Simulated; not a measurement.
# V_N (site 2) in Be3N2 (P6_3/mmc), charge +1, part 2 of 2

Aim: the structure, spin and electronic states of V_N (site 2) in Be3N2 (P6_3/mmc) with charge +1. The model is a cell of 120 host atoms with 1 N taken out.

Plane-wave PAW DFT, PBEsol and r2SCAN; relaxation and single points of a defect supercell at fixed charge in a uniform background.

So far: Set-up; Relaxing the atoms, PBEsol.

## 3. Single point on the relaxed structure

Level of this step: plane-wave PAW DFT, PBEsol; single point of a charged defect supercell on the structure relaxed with PBEsol.

Defect states can disperse in a cell of this size, so the energy is taken again at a 2×2×2 shifted mesh, on the relaxed structure. This run also reports how far each state near the gap is spread.

The sampling is now a 2×2×2 shifted mesh.

Contents of qp1.point/input.yaml:

```yaml
crystal:
  checkpoint: "../qp1.relax.run"
  host: checkpoint
total_charge: 1
basis:
  ecutwfc: 420
  xc_grid: 2
hamiltonian:
  xc: pbesol
kpoints:
  mp_grid: { grid: [2, 2, 2], shift: [0.5, 0.5, 0.5] }
scf:
  occupations: { method: fermi_dirac, width: 0.01 }
  max_iter: 100
output:
  forces: true
  eigenvalues: true
  charged_corrections:
    epsilon: [4.54, 4.54, 5.47]
    static_epsilon: [11.71, 11.71, 32.82]
    defect_position: [0.5, 0.666667, 0.75]
  eigenstates: { localisation: true }
  populations: true
  band_densities: [{ bands: [v1, v1] }, { bands: [c1, c1] }]
  write_density: true
  write_potential: true
  volumetric_format: npy
checkpoint:
  read: "../qp1.relax.run"
  write: "../qp1.point.run"
  compress: false
  write_wavefunctions: false
  write_every: 100000
```

The run is started by

```bash
> dft run input.yaml --threads 4 --pin off --max-ram 7536MiB --backend cpu --events-out ev --progress --plain --runs-dir out
```

Numbers of over 12 decimals in the logs are rounded to 6 here.

What it wrote:

```text
[...]
crystal.checkpoint: the structure is that of <dir>, a `relax` run, at its step 10: its result, under pbesol at a charge of 1 e; 119 atoms read, 0 with a starting moment; crystal.structure_sha256 for this input is
[...]
Crystal: 119 atoms, lattice volume = 812.349 Å³
Basis set: ecut = 420 eV, 15933 PW (Γ), exchange–correlation on 144×144×144 points (8 copies of the dense FFT grid, shifted against one another)
Bands: 308, of which v1, the nominal top of the filled ones, is band 189 counted from 1 (188 counted from 0)
Symmetry: 1 space group operations
[...]
k-points: 4 of 8 (time reversal used)
[...]
Stability of the state it starts from, as read at its close in the unpolarized treatment: not read negative (Ritz values of 1 − χ₀K, real part plus size of imaginary part, from 1.2 to 1.6, by its mixing steps under no symmetry)
[...]
iter 1 solved again at ethr=1.09e-7 eV; its pass at ethr=3.10e-3 eV (dr2=4.12e-4 eV) is discarded
[...]
SCF iter   6: F=-24433.228528 eV  HF=-24433.228528 eV  |F-HF|=8.15e-10  |Δ(HF+E_count)|=   2.98e-9  Δρ=2.96e-7  dr2=1.07e-9  ethr=2.98e-12  ⟨swp⟩=23.0  Hψ=8966  notcnv=0
SCF 1 converged in 6 iterations: F = -24433.228528 eV  dr2 = 1.07e-9
[...]
SCF converged after 6 iterations
Free energy (F): -24433.228528 eV
[...]
Internal energy: -24433.228528 eV  (E = F + TS)
E sigma→0 (E₀):  -24433.228528 eV
Fermi energy:    9.627471 eV
[...]
--- Forces (eV/Å), atoms counted from 1 ---
  atom   1  Be    -0.00031465    -0.00432321    -0.00061403
  atom   2  Be     0.00018708    -0.00478016    -0.00069076
  [... 27 atoms left out ...]
  atom  30  N     -0.01953866    -0.00719498    -0.00128814
  [... 17 atoms left out ...]
  atom  48  Be     0.00496201     0.00615429    -0.00079445
  [... 40 atoms left out ...]
  atom  89  N      0.01364165    -0.00328413    -0.00319899
  [... 4 atoms left out ...]
  atom  94  Be    -0.00037666     0.00841983     0.00350512
  [... 2 atoms left out ...]
  atom  97  Be     0.00033316     0.00107851     0.00079246
  [... 8 atoms left out ...]
  atom 106  Be    -0.00564592     0.00581637    -0.00041270
  atom 107  Be    -0.00008872    -0.00138389    -0.00359408
  [... 2 atoms left out ...]
  atom 110  N     -0.00030102    -0.00376924    -0.00740398
  [... 7 atoms left out ...]
  atom 118  N      0.00622658     0.00259553    -0.00428173
  atom 119  N     -0.01318176    -0.00307582    -0.00296318
  max |Σ_I F_I| component: 1.27e-5 eV/Å
[...]
F Makov-Payne    = n/a  (the rows are of the electrons' constant alone; dft place-levels tells what screens the charge)
[...]
--- Band table (eV) ---
[...]
[... further k-points left out ...]
--- Löwdin populations: 119 sites ---
  site symbol       q [e]
     0     Be      0.5198
     1     Be      0.5198
  [... 27 atoms left out ...]
    29      N      6.8710
  [... 17 atoms left out ...]
    47     Be      0.6992
  [... 40 atoms left out ...]
    88      N      6.8707
  [... 4 atoms left out ...]
    93     Be      0.6708
  [... 2 atoms left out ...]
    96     Be      0.6666
  [... 8 atoms left out ...]
   105     Be      0.6990
   106     Be      0.6928
  [... 2 atoms left out ...]
   109      N      6.7799
  [... 7 atoms left out ...]
   117      N      6.8710
   118      N      6.8706
  spilling = 0.050188 (of n_electrons = 378.000000)
--- Band densities, each state counted as filled ---
  window                                       electrons  max residual (eV)  cut levels
  bands: [v1, v1]                               2.000000             1.1e-9           0
  bands: [c1, c1]                               2.000000             7.8e-6           0
```

Run time: 2 min. Hardware: 4 threads of Arm Neoverse V2, shared host; peak memory 4.6 GiB; 7.7 min of CPU time.

The column dr2 measures how far the density is from self-consistency, as an energy; F and HF (Harris–Foulkes) agree once it is small.

Under PBEsol at a 2×2×2 shifted mesh the largest force component on this structure is 0.03 eV/Å.

From eigenstates.tsv, first k-point; energies on the run's zero. The participation number counts the atoms that a state is spread over, of 119; bands count from 0.

```
spin  band  energy (eV)  occupation  participation  largest share on  share
both   183        7.183        2.00           56.9               N28   0.04
both   184        7.222        2.00           50.4               N25   0.05
both   185        7.282        2.00           61.6              N115   0.04
both   186        7.301        2.00           54.6              N115   0.04
both   187        7.562        2.00           56.2               N25   0.04
both   188        7.930        2.00           18.4              Be48   0.10
both   189       11.367        0.00           16.0              Be97   0.16
both   190       12.209        0.00           83.7              Be48   0.02
both   191       12.213        0.00          107.7              Be73   0.01
both   192       12.302        0.00           78.4             Be107   0.04
both   193       12.702        0.00           57.8             Be107   0.07
```

Under PBEsol at the first k-point of a 2×2×2 shifted mesh, the highest filled state is spread over 18 of 119 atoms, and the lowest empty one, 3.44 eV above it, is spread over 16 of 119 atoms.

Valence electrons by atom (Löwdin), nearest atoms first, with the excess over far atoms of the same element, which can also hold differences between inequivalent host sites (the log counts sites from 0):

```
 atom  distance from the centre (Å)  electrons  excess
Be106                          1.62      0.699   0.179
 Be48                          1.63      0.699   0.180
Be107                          1.63      0.693   0.173
 Be94                          1.79      0.671   0.151
 Be97                          1.79      0.667   0.147
 N118                          2.80      6.871   0.043
 N119                          2.80      6.871   0.043
 N110                          2.81      6.780  -0.048
```

Smooth density of the highest filled band in the ab plane at fractional z = 0.750, through the centre, with atoms of Be and N within 0.45 Å of it.

Ten steps, logarithmic in the rise over the least value, from '_' (0.00 Å⁻³) to '@' (0.13 Å⁻³), each cell a mean:
```
....::==++==::__________..::--==++####--..______..------
..__..----::....::::..::--------++**++--::..__..==++++--
____..::::..::==++++==++==--........::----::..==##**++::
______....::==**######**--..::==++++--------++**##++--..
______..__--==****++**--::==**##%%%%**--::++##**::..____
........__::----::--::==**##%%@@@@%%##--::++**==..______
::::::__________::::==##%%@@@@@@@@%%**--..====--....::--
====::________::==--##@@@@@@@@@@@@##++....----....::--++
==--..______..----++%%@@@@@@@@@@%%**--..----::__..::----
::..__......::::::++##%%@@@@@@%%##--::==++--..__......::
....--==++--++--..++**##%%@@%%**==--**##==..__________..
..--++########==__--++**##**==::::++##**==::________....
::==****++##++--____..::::--==--::--####++::______......
::----::--====--::----::::--::....++**++==..__..::::::..
....____::----==++##**--....____::======::..::====--..__
__________..--==**##++--________..::::....--======--..__
____..........::++%%**==..__________....::--======::____
..::::::..____--****++::____..............::----::..____
--==--..____..--====--....--==--..__________..::........
====::______..::::::....::====--..________..........::--
--::__________..........::--++--..____..--==--..__::--==
::..____....::::::..____::----::____..==++++==..__..::--
......::--==--::..______..::::..____--####++--______....
__..::==++====::__________..__..--==++##**--________....
```
Columns run along a (9.8 Å), rows up along b (9.8 Å). Atoms in or near the plane, at fractional coordinates: Be at (0.00, 0.00), Be at (0.17, 0.33), Be at (0.33, 0.17), N at (0.00, 0.17), N at (0.17, 0.00), N at (0.33, 0.34), Be at (0.00, 0.50), Be at (0.17, 0.83), Be at (0.34, 0.67), N at (0.00, 0.67), N at (0.17, 0.50), N at (0.34, 0.83), Be at (0.50, 0.00), Be at (0.67, 0.33) and more.

Smooth density of the lowest empty band in the ab plane at fractional z = 0.750, through the centre, with atoms of Be and N within 0.45 Å of it.

Values in units of 1e-3 Å⁻³, 13 rows by 16 columns, each cell a mean:
```
0.1 0.2 0.7 0.3 0.1 0.2 0.2 0.2 0.2 0.3 1.4 0.8 0.1 0.1 0.2 0.2
0.1 0.1 0.2 0.2 0.3 0.6 0.3 0.2 0.2 0.4 1.9 2.8 0.6 1.4 0.4 0.1
0.0 0.1 0.2 0.2 0.7 1.8 0.6 0.4 0.7 1.2 2.9 1.2 1.0 0.6 0.3 0.1
0.3 0.2 0.1 0.1 0.4 2.2 1.8 1.3 1.6 1.4 0.7 0.3 0.2 0.2 0.2 0.1
0.5 0.1 0.1 0.1 1.6 4.7 2.0 1.6 1.6 1.0 0.4 0.2 0.2 0.3 0.1 0.3
0.2 0.2 0.6 1.2 0.4 0.7 0.9 1.6 2.6 0.8 0.7 0.3 0.2 0.1 0.0 0.1
0.3 0.3 1.1 0.9 0.3 0.3 0.5 3.3 4.3 0.7 1.9 0.5 0.2 0.1 0.0 0.2
0.1 0.3 0.3 0.1 0.1 0.6 0.6 0.5 0.3 0.3 0.3 0.2 0.1 0.3 0.3 0.1
0.1 0.1 0.2 0.2 0.3 1.5 1.1 0.1 0.1 0.1 0.2 0.2 0.4 0.9 0.4 0.1
0.1 0.1 0.1 0.2 0.4 0.4 0.2 0.1 0.2 0.1 0.1 0.1 0.3 0.3 0.1 0.0
0.5 0.1 0.0 0.1 0.2 0.3 0.2 0.4 0.5 0.1 0.0 0.1 0.1 0.2 0.1 0.2
0.1 0.0 0.1 0.1 0.1 0.1 0.1 0.2 0.2 0.1 0.2 0.2 0.2 0.1 0.1 0.3
0.2 0.2 0.6 0.7 0.1 0.0 0.1 0.2 0.3 0.2 0.6 1.0 0.3 0.1 0.1 0.1
```
Columns run along a (9.8 Å), rows up along b (9.8 Å). Atoms in or near the plane, at fractional coordinates: Be at (0.00, 0.00), Be at (0.17, 0.33), Be at (0.33, 0.17), N at (0.00, 0.17), N at (0.17, 0.00), N at (0.33, 0.34), Be at (0.00, 0.50), Be at (0.17, 0.83), Be at (0.34, 0.67), N at (0.00, 0.67), N at (0.17, 0.50), N at (0.34, 0.83), Be at (0.50, 0.00), Be at (0.67, 0.33) and more.

Valence density in the ab plane at fractional z = 0.750, through the centre, with atoms of Be and N within 0.45 Å of it. It is the smooth field of the valence electrons, not physical close to the nuclei.

Values in e/Å³, 13 rows by 16 columns, each cell a mean:
```
0.3 1.2 2.5 1.2 0.2 0.3 0.5 0.4 0.3 1.2 2.6 1.2 0.2 0.3 0.5 0.3
0.2 0.4 0.4 0.3 0.9 2.4 1.9 0.4 0.2 0.4 0.5 0.3 1.0 2.5 1.7 0.3
0.3 0.4 0.2 0.4 1.8 2.8 1.0 0.2 0.1 0.2 0.2 0.5 2.0 2.8 0.9 0.2
2.3 1.1 0.3 0.2 0.6 0.6 0.2 0.2 0.2 0.2 0.2 0.3 0.6 0.5 0.3 1.1
2.7 0.6 0.1 0.3 0.3 0.2 0.2 0.2 0.2 0.1 0.1 0.3 0.3 0.2 0.7 2.7
0.6 0.4 1.1 1.8 0.8 0.2 0.1 0.2 0.2 0.4 1.2 1.8 0.7 0.2 0.4 0.9
0.2 1.1 3.2 2.3 0.4 0.1 0.2 0.2 0.2 1.2 3.3 2.1 0.4 0.1 0.2 0.2
0.2 0.7 1.2 0.5 0.4 1.2 1.3 0.4 0.2 0.7 1.1 0.5 0.4 1.1 1.2 0.4
0.1 0.3 0.2 0.4 1.8 3.4 1.6 0.2 0.1 0.3 0.2 0.4 1.7 3.4 1.6 0.2
0.9 0.8 0.3 0.4 1.1 1.3 0.4 0.4 0.9 0.8 0.3 0.4 1.2 1.4 0.4 0.4
3.2 1.0 0.2 0.2 0.3 0.2 0.5 2.2 3.2 1.0 0.2 0.2 0.3 0.2 0.5 2.2
1.4 0.3 0.3 0.7 0.5 0.3 0.7 1.9 1.4 0.3 0.3 0.6 0.5 0.3 0.7 1.9
0.2 0.7 2.5 2.6 0.6 0.1 0.2 0.4 0.2 0.7 2.4 2.5 0.6 0.1 0.2 0.4
```
Columns run along a (9.8 Å), rows up along b (9.8 Å). Atoms in or near the plane, at fractional coordinates: Be at (0.00, 0.00), Be at (0.17, 0.33), Be at (0.33, 0.17), N at (0.00, 0.17), N at (0.17, 0.00), N at (0.33, 0.34), Be at (0.00, 0.50), Be at (0.17, 0.83), Be at (0.34, 0.67), N at (0.00, 0.67), N at (0.17, 0.50), N at (0.34, 0.83), Be at (0.50, 0.00), Be at (0.67, 0.33) and more.

## 4. Single point on the relaxed structure, r2SCAN

r2SCAN on the same structure is run to see how far the result rests on the functional, though not on the errors that semilocal functionals share; the sampling changes too, to one point at (¼, ¼, ¼), so differences hold both changes. This run also reports how far each state near the gap is spread.

The sampling is now one point at (¼, ¼, ¼).

qp1.r2scan/input.yaml, as its differences from qp1.point/input.yaml of step 3:

```diff
@@ -5,8 +5,8 @@
 basis:
-  ecutwfc: 420
+  ecutwfc: 500
   xc_grid: 2
 hamiltonian:
-  xc: pbesol
+  xc: r2scan
 kpoints:
-  mp_grid: { grid: [2, 2, 2], shift: [0.5, 0.5, 0.5] }
+  mp_grid: { grid: [1, 1, 1], shift: [0.25, 0.25, 0.25] }
 scf:
@@ -27,5 +27,5 @@
   volumetric_format: npy
+  elf: true
 checkpoint:
-  read: "../qp1.relax.run"
-  write: "../qp1.point.run"
+  write: "../qp1.r2scan.run"
   compress: false
```

What it wrote:

```text
[...]
Crystal: 119 atoms, lattice volume = 812.349 Å³
Basis set: ecut = 500 eV, 20549 PW (Γ), exchange–correlation on 144×144×144 points (8 copies of the dense FFT grid, shifted against one another)
Bands: 308, of which v1, the nominal top of the filled ones, is band 189 counted from 1 (188 counted from 0)
Symmetry: 1 space group operations
[...]
k-points: 1
[...]
SCF iter   1: F=—  HF=-24946.521087 eV  |F-HF|=—  |Δ(HF+E_count)|=         —  Δρ=1.15e-2  dr2=1.23e0  dr2_τ=1.01e1  ethr=1.77e-3  ⟨swp⟩=7.0  Hψ=1751  notcnv=0  defer=91
[...]
SCF iter   8: F=-24953.731481 eV  HF=-24953.731481 eV  |F-HF|=3.92e-8  |Δ(HF+E_count)|=   2.19e-7  Δρ=3.34e-6  dr2=8.14e-8  dr2_τ=1.26e-8  ethr=2.65e-11  ⟨swp⟩=27.0  Hψ=3007  notcnv=0
SCF 1 converged in 8 iterations: F = -24953.731481 eV  dr2 = 8.14e-8
[...]
SCF converged after 8 iterations
Free energy (F): -24953.731481 eV
[...]
atom 118  N      0.01551062     0.01637104    -0.00822426
  atom 119  N      0.02291335     0.00425623     0.00526137
  max |Σ_I F_I| component: 3.91e-3 eV/Å
[...]
--- Band table (eV) ---
[...]
--- Löwdin populations: 119 sites ---
  site symbol       q [e]
     0     Be      0.5035
     1     Be      0.5035
[...]
29      N      6.9210
[...]
47     Be      0.6892
[...]
88      N      6.9206
[...]
93     Be      0.6606
  [... 2 atoms left out ...]
    96     Be      0.6558
  [... 8 atoms left out ...]
   105     Be      0.6889
   106     Be      0.6813
  [... 2 atoms left out ...]
   109      N      6.8332
  [... 7 atoms left out ...]
   117      N      6.9209
   118      N      6.9206
  spilling = 0.046790 (of n_electrons = 378.000000)
--- Band densities, each state counted as filled ---
  window                                       electrons  max residual (eV)  cut levels
  bands: [v1, v1]                               2.000000             2.1e-9           0
  bands: [c1, c1]                               2.000000             6.3e-5           0
[key lines of the parts left out:]
Fermi energy:    9.815156 eV
```

Run time: 45 s. Hardware: 4 threads; peak memory 2 GiB; 2.9 min of CPU time.

Under r2SCAN at one point at (¼, ¼, ¼) the largest force component on this structure is 0.13 eV/Å, so it isn't at rest in these settings.

Under r2SCAN at one point at (¼, ¼, ¼), the highest filled state is spread over 18 of 119 atoms, and the lowest empty one, 3.92 eV above it, is spread over 13 of 119 atoms.

Smooth density of the highest filled band in the ab plane at fractional z = 0.750, through the centre, with atoms of Be and N within 0.45 Å of it.

Ten steps, logarithmic in the rise over the least value, from '0' (0.00 Å⁻³) to '9' (0.15 Å⁻³), each cell a mean:
```
1024520000001124577200001233
1023320122023333565221014553
0012212454354311111332047752
0011114576763123443223467531
0011024565632467776325762100
0111013323246789987325641000
0321000022478999986214431011
3420000233799999975113311233
1200001334899999862133201233
0001102315789998731443101110
0134425414678886326741000000
1357777403466642246531000011
2467565200122332137742000121
1343243223433321146531002320
0110122357642100234320024420
0000012357520000111112334300
0011001257631000001123532100
1332100366520012111123321000
4542001344310133100000001000
4420001121000131000001101112
2000000011101331000133310145
1000012221002321001455410233
1100244310001210003775200011
0112343100000001334763000000
```
Columns run along a (9.8 Å), rows up along b (9.8 Å). Atoms in or near the plane, at fractional coordinates: Be at (0.00, 0.00), Be at (0.17, 0.33), Be at (0.33, 0.17), N at (0.00, 0.17), N at (0.17, 0.00), N at (0.33, 0.34), Be at (0.00, 0.50), Be at (0.17, 0.83), Be at (0.34, 0.67), N at (0.00, 0.67), N at (0.17, 0.50), N at (0.34, 0.83), Be at (0.50, 0.00), Be at (0.67, 0.33) and more.

From the caveats of place-levels on the PBEsol run of this state at a 2×2×2 shifted mesh, each cut to its opening words:

- charge +1: it parts from the run at its places by a charge that spreads by about 2.3 Å along one vector (1.7 Å or more is wide), by its potential at epsilon [4.54, 4.54, [...]
- charge +1: its displacements don't fall off away from the defect: farther atoms stand 0.041 Å off the host's places

## 5. Results

```json
{"charge": "+1", "total moment": "none, the run has no spin polarisation", "energy gained in the first finished relaxation of this state as set up": "3.13 eV, from the randomly displaced start", "largest displacement from the ideal sites (PBEsol)": "0.23 Å", "atoms nearest to the centre (PBEsol)": "Be 1.62, Be 1.63, Be 1.63, Be 1.79, Be 1.79, N 2.80, N 2.80, N 2.81, N 2.81, N 2.81, N 2.81, N 2.81, N 2.83, N 2.83 Å", "highest filled state at the first k-point (PBEsol, 2×2×2 shifted mesh)": "spread over 18 of 119 atoms", "lowest empty state at the first k-point (PBEsol, 2×2×2 shifted mesh)": "3.44 eV above it, spread over 16 of 119 atoms", "highest filled state at the first k-point (r2SCAN, one point at (¼, ¼, ¼))": "spread over 18 of 119 atoms", "lowest empty state at the first k-point (r2SCAN, one point at (¼, ¼, ¼))": "3.92 eV above it, spread over 13 of 119 atoms"}
```

What this shows: At charge +1 the cell relaxes by 3.13 eV from its start (a figure that depends in part on that start) in its first finished relaxation; after the last one (PBEsol) atoms stand up to 0.23 Å from the ideal sites; at the first k-point (PBEsol, 2×2×2 shifted mesh) the highest filled state is spread over 18 of 119 atoms and the lowest empty one lies 3.44 eV above it. place-levels (PBEsol) holds charge +1 at 0 μB, and puts (+2/+1) at 0.22 eV and (+1/0) at 2.84 eV above the valence top, with a gap of 3.25 eV. The energy fell by 3.126 eV from the randomly displaced start; against the sites as typed, Be107 ends farthest off, by 0.23 Å, once the mean shift is taken out. Against a neutral run at the same places, place-levels reads the difference in charge as wide (2.35 Å where it is widest against the cell, wide from 1.68 Å); the carrier so read can be that of either run. What this leaves open (PBEsol results): PBEsol makes the gap too small and tends to spread out bound carriers.

[Logs are printed without paths, hosts, clocks, repeated set-up lines and the standing remarks that a program may print on its own settings, such as how far it seeks lower states.]

[Hosts, paths, dates, database ids (printed as entryN), source tags and the programs' standing remarks are cut or masked in the printed files.]

[A defect's name tells the site on which it was built; relaxed atoms can leave that site.]

[For some hosts the program warned that the k-mesh of the response run may be too coarse for force constants and the static dielectric constant; such warnings are not shown here.]
